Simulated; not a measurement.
# Bands by layer and vacuum level of the (001) face of NaBi (6-atom slab)

Aim: the bands that angle-resolved photoemission would see on the (001) face of NaBi (6-atom slab), and the vacuum level.

Calculated with an electronic-structure code; DFT, PBEsol, plane-wave PAW, default files, scalar-relativistic, in the first sound run; inputs show where later runs differ.

## 1. The starting structure

Symmetry: P4/mmm, No. 123, tetragonal system. Conventional cell: a = 3.405 Å, b = 3.405 Å, c = 4.867 Å, α = 90.00°, β = 90.00°, γ = 90.00°. Nearest to Bi lie 4 Bi at 3.41 Å and 8 Na at 3.42 Å. Nearest to Na lie 4 Na at 3.41 Å and 8 Bi at 3.42 Å. Farther neighbours are not listed.

## 2. The crystal that the slab is cut from

The crystal itself, as given and without relaxation, is the reference for what the surface changes.

input.yaml reads:

```yaml
crystal:
  lattice:
    - [3.40520362, 0.0, 0.0]
    - [0.0, 3.40520362, 0.0]
    - [0.0, 0.0, 4.86713862]
  atoms:
    - { symbol: Bi, position: [0.0, 0.0, 0.0] }
    - { symbol: Na, position: [0.5, 0.5, 0.5] }
kpoints:
  mp_grid: { grid: [8, 8, 6] }
scf:
  occupations: { method: fermi_dirac, width: 0.05 }
  n_extra_bands: 4
hamiltonian:
  xc: pbesol
  pseudopotentials: { kind: paw }
output:
  forces: true
  stress: true
```

On the command line:

```sh
dft run input.yaml --threads 4 --pin off --max-ram 8192MiB --backend cpu --events-out ev --progress --plain --runs-dir out
```

Numbers of over 12 decimals in the logs are rounded to 6 here.

Log:

```text
scf.n_extra_bands = 4 over 12 filled bands (N_el = 24.0): the run solves 16 bands
Engine: dft, aarch64-unknown-linux-gnu
Pseudopotentials: kind: paw
Pseudopotential: Bi, paw, valence charge 15, recommended cutoff 420 eV (normal), Bi.paw
Pseudopotential: Na, paw, valence charge 9, recommended cutoff 420 eV (normal), Na.paw
Functional definition: PBEsol
  exchange = pbesol_x
  correlation = pbesol_c
Crystal: 2 atoms, lattice volume = 56.436 Å³
Basis set: ecut = 420 eV, 1093 PW (Γ), exchange–correlation on 48×48×72 points (8 copies of the dense FFT grid, shifted against one another)
Bands: 16, of which v1, the nominal top of the filled ones, is band 12 counted from 1 (11 counted from 0)
Symmetry: 16 space group operations
Space group: P4/mmm (ITA 123), of the structure as read, at distance tolerance 3.8e-5 Å
k-points: 60 of 384
Non-local potential: Bi, projectors of the file, l = 0: 2, l = 1: 2, l = 2: 2, l = 3: 2
Non-local potential: Na, projectors of the file, l = 0: 3, l = 1: 2, l = 2: 1
PAW form: soft (Blöchl's): semilocal exchange-correlation on the pseudo side does not see the compensation charge
PAW frozen core: Bi, regenerated for the run's functional, and the local potential with it (the file was generated under x = pbe(κ = 0.804, μ = 0.219515), c = pbe(β = 0.066725))
PAW frozen core: Na, regenerated for the run's functional, and the local potential with it (the file was generated under x = pbe(κ = 0.804, μ = 0.219515), c = pbe(β = 0.066725))
PAW one-centre angular grid: Bi, 590 points (default); XC on 64 Gauss nodes
PAW one-centre angular grid: Na, 110 points (default); XC on 64 Gauss nodes
Initial density: superposition of atomic densities (neutral atoms: chi_scale 0, normalization atom), corrected by the library's trained network
Initial wavefunctions: pseudopotential atomic-orbital guess
Functional: x = pbesol(κ = 0.804, μ = 0.123457), c = pbesol(β = 0.046)
SCF iter   1: F=—  HF=-13718.530214 eV  |F-HF|=—  |Δ(HF+E_count)|=         —  Δρ=4.21e-3  dr2=2.06e-2  ethr=1.77e-3  ⟨swp⟩=5.7  Hψ=4681  notcnv=0
preconditioner: auto → Kerker (q_TF=auto, 2.366 Å⁻¹)  [metal: Δε(μ)=0.053 eV  Ē_g=9.297 eV  σ=0.050 eV  W_gap=0.26  n_scr=14 (ndim 8)  ℏωp=12.1 eV  f_vac=0.000  D(μ)=1.00/eV (n_scr^D=2)]
SCF iter   2: F=—  HF=-13718.524644 eV  |F-HF|=—  |Δ(HF+E_count)|=   5.57e-3  Δρ=2.67e-3  dr2=1.04e-2  ethr=8.60e-5  ⟨swp⟩=1.2  Hψ=1458  notcnv=0
SCF iter   3: F=—  HF=-13718.521084 eV  |F-HF|=—  |Δ(HF+E_count)|=   3.56e-3  Δρ=8.63e-4  dr2=8.90e-4  ethr=4.32e-5  ⟨swp⟩=2.0  Hψ=1241  notcnv=0
SCF iter   4: F=—  HF=-13718.520864 eV  |F-HF|=—  |Δ(HF+E_count)|=   2.20e-4  Δρ=4.06e-4  dr2=2.28e-4  ethr=3.71e-6  ⟨swp⟩=2.2  Hψ=1385  notcnv=0
SCF iter   5: F=—  HF=-13718.520814 eV  |F-HF|=—  |Δ(HF+E_count)|=   5.01e-5  Δρ=1.31e-4  dr2=2.15e-5  ethr=9.49e-7  ⟨swp⟩=1.5  Hψ=1002  notcnv=0
SCF iter   6: F=—  HF=-13718.520794 eV  |F-HF|=—  |Δ(HF+E_count)|=   2.01e-5  Δρ=3.33e-5  dr2=1.13e-6  ethr=8.98e-8  ⟨swp⟩=2.0  Hψ=1081  notcnv=0
SCF iter   7: F=-13718.520794 eV  HF=-13718.520794 eV  |F-HF|=3.67e-8  |Δ(HF+E_count)|=   2.03e-8  Δρ=9.48e-6  dr2=7.80e-8  ethr=4.17e-10  ⟨swp⟩=4.0  Hψ=3892  notcnv=0
SCF 1 converged in 7 iterations: F = -13718.520794 eV  dr2 = 7.80e-8
  greatest PAW one-centre occupation: 0.999 electrons in one spin orbital (limit 2), on the Na atom at site 1 (counted from 0), in its partial waves of l = 0
SCF converged after 7 iterations
Free energy (F): -13718.520794 eV
Harris-Foulkes:  -13718.520794 eV  (|F-HF|=3.67e-8)
Internal energy: -13718.513697 eV  (E = F + TS)
E sigma→0 (E₀):  -13718.517245 eV
Entropy (-TS):   -0.007097 eV (-3.548 meV/atom)
Fermi energy:    7.559713 eV
--- Per-component energies (eV) ---
  E_band       = -320.284939
  E_kinetic    = 423.968353
  E_local      = -2780.420062  (includes V_loc(G=0)·N_el)
  E_nonlocal   = 676.797929
  E_hartree    = 939.668267
  E_xc         = -188.444213
  E_vxc        = -193.599640  (∫ρ·V_xc dr)
  E_paw        = -10763.133164  (= ΣΔE_a)
  E_vpaw       = -326.365224  (= ΣTr[D̂ρ^β])
  E_aug_tail   = -0.000502  (compensation charges beyond the density's cutoff)
  E_ewald      = -2027.094751
  E_core_change = 0.144446  (= ΣΔE_core)
  E_smearing   = -0.007097  (= −TS)
  E_closure    = -0.000000  (closes the sum)
  Σ components = -13718.520794   (vs F -13718.520794, Δ=0.00e0)
--- Forces (eV/Å), atoms counted from 1 ---
  atom   1  Bi    -0.00000000     0.00000000     0.00000000
  atom   2  Na     0.00000000    -0.00000000    -0.00000000
  max |Σ_I F_I| component: 6.86e-29 eV/Å
--- Stress (GPa, compression-positive) ---
       -0.681412       0.000000       0.000000
        0.000000      -0.681412       0.000000
        0.000000       0.000000      -0.494900
  P = ⅓ Tr σ = -0.6192 GPa (-6.192 kbar)
```

Elapsed: 1.2 s, on 4 threads of Arm Neoverse V2, shared host; peak memory 0.36 GiB; 2.7 s of CPU time.

Reading the cycles: dr2 is the Hartree energy of the density residual (eV), the measure of convergence; HF is the Harris–Foulkes estimate of the energy, which meets the free energy F at convergence.

This step gave:

```yaml
free_energy: -13718.5208 eV
energy_at_zero_smearing: -13718.5172 eV
smearing_term_ts: 0.007097 eV
fermi_energy: 7.560 eV
symmetry_operations: 16
pressure: -0.6192 GPa
```

The run ends at a pressure of -0.62 GPa.

## 3. Relaxation

System of this step: NaBi. The cell holds 6 atoms: 3 Bi and 3 Na. Its edges and angles: a = 3.405 Å, b = 3.405 Å, c = 28.168 Å, α = 90.0°, β = 90.0°, γ = 90.0°. It derives from NaBi. How the cell was made: stoichiometric; faces unlike. Regions: L1, 1 atom (1 Bi); L2, 1 atom (1 Na); L3, 1 atom (1 Bi); mid, 1 atom (1 Na); rest, 2 atoms (1 Bi and 1 Na). Vacuum lies along c.

The cut or typed positions aren't at rest, and spectra shift with geometry, so the relaxation comes first. 3 atoms are held to stand for the bulk. A dipole correction cancels the field between unlike faces.

input.yaml reads:

```yaml
crystal:
  lattice:
    - [3.40520362, 0.0, 0.0]
    - [0.0, 3.40520362, 0.0]
    - [0.0, 0.0, 28.16784655]
  atoms:
    - { symbol: Bi, position: [1.0, 1.0, 0.715988228] }
    - { symbol: Na, position: [0.5, 0.5, 0.629592937] }
    - { symbol: Bi, position: [1.0, 1.0, 0.543197646] }
    - { symbol: Na, position: [0.5, 0.5, 0.456802354] }
    - { symbol: Bi, position: [1.0, 1.0, 0.370407063] }
    - { symbol: Na, position: [0.5, 0.5, 0.284011772] }
kpoints:
  mp_grid: { grid: [10, 10, 1] }
scf:
  occupations: { method: fermi_dirac, width: 0.05 }
  n_extra_bands: 8
hamiltonian:
  xc: pbesol
  pseudopotentials: { kind: paw }
output:
  forces: true
  write_potential: true
  volumetric_format: []
efield:
  axis: 3
  dipole_correction: true
relax:
  f_tol: 0.03
  max_steps: 45
  constraints: [{ sites: [3, 4, 5] }]
```

Log:

```text
[...]
Crystal: 6 atoms, lattice volume = 326.618 Å³
Basis set: ecut = 420 eV, 6411 PW (Γ), exchange–correlation on 48×48×384 points (8 copies of the dense FFT grid, shifted against one another)
Bands: 44, of which v1, the nominal top of the filled ones, is band 36 counted from 1 (35 counted from 0)
Symmetry: 8 space group operations
[...]
k-points: 21 of 100
[...]
SCF iter   1: F=—  HF=-41154.644703 eV  |F-HF|=—  |Δ(HF+E_count)|=         —  Δρ=3.19e-3  dr2=8.13e-1  ethr=1.77e-3  p=-0.079 e·Å  D=-4.40e-2 V/Å  ΔV_dip=1.24 eV  dr2_dipole=5.08e-1  V_vac-E_F(+/−)=4.70/3.47 eV  ⟨swp⟩=11.0  Hψ=4563  notcnv=0  defer=5
efield: sawtooth ramp at fractional position 0.9500 (placed from the atoms, in the widest stretch of the axis that holds none; the zero of the levels goes with the place), width 0.1000; the density the first Hamiltonian is built on has a dipole p = -0.079 e·Å; the dipole correction subtracts the counter field D = -4.40e-2 V/Å, which shifts the + side's vacuum level by +1.24 eV against the − side's; the planar-averaged density in the ramp window peaks in size at 8.2e-5 e/Å³
[...]
SCF iter   2: F=—  HF=-41154.700272 eV  |F-HF|=—  |Δ(HF+E_count)|=   5.56e-2  Δρ=3.74e-3  dr2=2.70e0  ethr=1.13e-3  p=-0.177 e·Å  D=-9.79e-2 V/Å  ΔV_dip=2.76 eV  dr2_dipole=2.18e0  V_vac-E_F(+/−)=4.82/2.06 eV  ⟨swp⟩=3.1  Hψ=1269  notcnv=0  defer=34  recentre
[...]
SCF iter   8: F=-41154.582142 eV  HF=-41154.582142 eV  |F-HF|=3.00e-7  |Δ(HF+E_count)|=   2.98e-6  Δρ=5.10e-6  dr2=4.47e-7  ethr=3.12e-8  p=-0.112 e·Å  D=-6.18e-2 V/Å  ΔV_dip=1.74 eV  dr2_dipole=4.71e-8  V_vac-E_F(+/−)=4.75/3.01 eV  ⟨swp⟩=12.0  Hψ=7419  notcnv=0
WARN: efield: at this solve's end the planar-averaged density reaches 1.61e-5 e/Å³ inside the ramp window [0.9145, 0.0855] (bound 1e-5 e/Å³); the window's nearer edge stands 5.59 Å from this solve's nearest atom along the axis. Its work functions, free energy, forces, stress, dipole, levels and responses can be off, and this figure does not tell by how much. A short vacuum, a low `basis.ecutwfc` or `basis.ecutrho_ratio` and negative occupations (`scf.occupations.method`) can put density there. See the manual's quickstart, § The vacuum guard
SCF 1 converged in 8 iterations: F = -41154.582142 eV  dr2 = 4.47e-7
[...]
relax step   1: F+E_penalty+E_count = -41154.58214204 eV  Δ(F+E_penalty+E_count) = +0.000e0 eV  max|allowed force component| = 5.035e-2 eV/Å  Δτ_max = 0.0000 Å  (8 SCF iters, dr2 threshold 2.25e-5 eV, accepted)
[...]
iter 1 solved again at ethr=3.20e-6 eV; its pass at ethr=3.10e-3 eV (dr2=2.31e-3 eV) is discarded
SCF iter   1: F=—  HF=-41154.583355 eV  |F-HF|=—  |Δ(HF+E_count)|=         —  Δρ=2.85e-4  dr2=2.35e-3  ethr=3.20e-6  p=-0.112 e·Å  D=-6.18e-2 V/Å  ΔV_dip=1.74 eV  dr2_dipole=6.15e-4  V_vac-E_F(+/−)=4.75/3.01 eV  ⟨swp⟩=2.4  Hψ=2666  notcnv=0  defer=32
efield: sawtooth ramp at fractional position 0.9500 (handed on by an earlier solve), width 0.1000; the density the first Hamiltonian is built on has a dipole p = -0.112 e·Å; the dipole correction subtracts the counter field D = -6.18e-2 V/Å, which shifts the + side's vacuum level by +1.74 eV against the − side's; the planar-averaged density in the ramp window peaks in size at 1.5e-5 e/Å³
[...]
SCF iter   2: F=—  HF=-41154.583191 eV  |F-HF|=—  |Δ(HF+E_count)|=   1.64e-4  Δρ=1.26e-4  dr2=1.89e-4  ethr=3.20e-6  p=-0.112 e·Å  D=-6.18e-2 V/Å  ΔV_dip=1.74 eV  dr2_dipole=2.48e-5  V_vac-E_F(+/−)=4.75/3.01 eV  ⟨swp⟩=2.0  Hψ=1011  notcnv=0  defer=32
[...]
SCF iter   5: F=-41154.583219 eV  HF=-41154.583219 eV  |F-HF|=1.74e-8  |Δ(HF+E_count)|=   1.03e-7  Δρ=2.25e-6  dr2=4.58e-8  ethr=1.39e-10  p=-0.111 e·Å  D=-6.18e-2 V/Å  ΔV_dip=1.74 eV  dr2_dipole=1.64e-10  V_vac-E_F(+/−)=4.75/3.01 eV  ⟨swp⟩=9.2  Hψ=6648  notcnv=0
[...]
SCF 2 converged in 5 iterations: F = -41154.583219 eV  dr2 = 4.58e-8
relax step   2: F+E_penalty+E_count = -41154.58321881 eV  Δ(F+E_penalty+E_count) = -1.077e-3 eV  max|allowed force component| = 1.451e-2 eV/Å  Δτ_max = 0.0259 Å  (5 SCF iters, accepted)
NSCF: frozen V_eff on 21 k-points
the band table was solved once a step of the walk had ended and its energy, with any forces and stress, was formed, with the checks that follow a solve (5085 applications of the Hamiltonian). They found nothing against the state; the energy, forces and stress were not computed again (output.eigenvalues in the input reference)
WARN: The output density's exchange-correlation potential varies sharply where the density is thin. Do not read a vacuum level from v_tot or v_xc, or from such a field of the output density. On a cell that repeats whose density bears no net charge and no dipole along the vacuum's axis use v_es (v_loc + v_h of the components); under efield.dipole_correction with no amplitude use v_es + v_field, which holds any externa [...]
SCF converged after 5 iterations
Free energy (F): -41154.583219 eV
[...]
Internal energy: -41154.554109 eV  (E = F + TS)
E sigma→0 (E₀):  -41154.568664 eV
Entropy (-TS):   -0.029109 eV (-4.852 meV/atom)
Fermi energy:    2.111298 eV
Dipole field:    D = -0.061745 V/Å  (p = -0.111451 e·Å, saw-weighted, corrected)
Work function:   Φ+ = 4.7489 eV   Φ− = 3.0095 eV
Levels:          The Fermi level and band energies are counted from a zero that moves with the ramp; work functions are not
Vacuum region:   at the solve's end the planar-averaged density reaches 1.53e-5 e/Å³ inside the ramp window [0.9145, 0.0855] (bound 1e-5 e/Å³)
[...]
--- Forces (eV/Å), atoms counted from 1 ---
  atom   1  Bi    -0.00000000     0.00000000     0.01450987
  atom   2  Na    -0.00000000     0.00000000    -0.01360534
  atom   3  Bi     0.00000000     0.00000000    -0.01225152
  atom   4  Na     0.00000000     0.00000000     0.02605129
  atom   5  Bi     0.00000000     0.00000000    -0.24010853
  atom   6  Na     0.00000000     0.00000000     0.22542036
  max |Σ_I F_I| component: 1.61e-5 eV/Å
--- Band table (eV; the first three rows and the last of 21) ---
  k-point 0: bands = [... 32 lower, 0.0740, 1.4092, 3.6543, 4.6538, 5.1783, 5.1783, 5.3313, 5.3313, ... 4 higher]
  k-point 1: bands = [... 32 lower, 0.1927, 1.5270, 3.5292, 3.8977, 4.1250, 4.2531, 4.8414, 5.2984, ... 4 higher]
  k-point 2: bands = [... 32 lower, 0.5251, 1.5625, 1.8789, 2.0414, 2.1992, 4.2460, 5.1872, 5.6373, ... 4 higher]
  k-point 20: bands = [... 32 lower, -0.1498, -0.1498, 0.1255, 0.1255, 2.2546, 2.9166, 3.7056, 4.7202, ... 4 higher]
--- Relaxed structure (2 steps of the walk, 2 accepted, 0 SCFs on fresh bases) ---
  F+E_penalty+E_count = -41154.58321881 eV   max|allowed force component| = 1.451e-2 eV/Å
  atoms:
    - { symbol: Bi, position: [1.0, 1.0, 0.715947] }
    - { symbol: Na, position: [0.5, 0.5, 0.628998] }
    - { symbol: Bi, position: [1.0, 1.0, 0.542279] }
    - { symbol: Na, position: [0.5, 0.5, 0.456802] }
    - { symbol: Bi, position: [1.0, 1.0, 0.370407063] }
    - { symbol: Na, position: [0.5, 0.5, 0.284011772] }
```

It took 11 s on 4 threads; peak memory 0.7 GiB.

Relaxation path:

| step | energy less that of the first step (eV) | largest force component (eV/Å) |
| --- | --- | --- |
| 1 | 0.0000 | 0.0503 |
| 2 | -0.0011 | 0.0145 |

Forces are held to the 8 operations that the run works with; a distortion that breaks them can't arise in this run.

The atoms that moved most (Å):

| atom | dx | dy | dz | length |
| --- | --- | --- | --- | --- |
| Bi3 | 0.000 | 0.000 | -0.026 | 0.026 |
| Na2 | 0.000 | 0.000 | -0.017 | 0.017 |

Final coordinates:

```xyz
6
Lattice="3.4052 0.0000 0.0000 0.0000 3.4052 0.0000 0.0000 0.0000 28.1678" Properties=species:S:1:pos:R:3
Bi    3.4052    3.4052   20.1667
Na    1.7026    1.7026   17.7175
Bi    3.4052    3.4052   15.2748
Na    1.7026    1.7026   12.8671
Bi    3.4052    3.4052   10.4336
Na    1.7026    1.7026    8.0000
```

This step gave:

```
free energy               : -41154.5832 eV
energy at zero smearing   : -41154.5687 eV
smearing term TS          : 0.02911 eV
Fermi energy              : 2.111 eV
symmetry operations       : 8
work function, upper face : 4.750 eV
work function, lower face : 3.009 eV
```

(Continued in part 2 of 5.)

[Logs are printed without paths, hosts, clocks, repeated set-up lines and the standing remarks that a program may print on its own settings, such as how far it seeks lower states.]

[Hosts, paths, dates, database ids (printed as entryN), source tags and the programs' standing remarks are cut or masked in the printed files.]

[Maps of the electrostatic potential energy from the program leave out the sawtooth potential of an applied field or a dipole correction, so their vacuum need not be flat; work functions include it.]
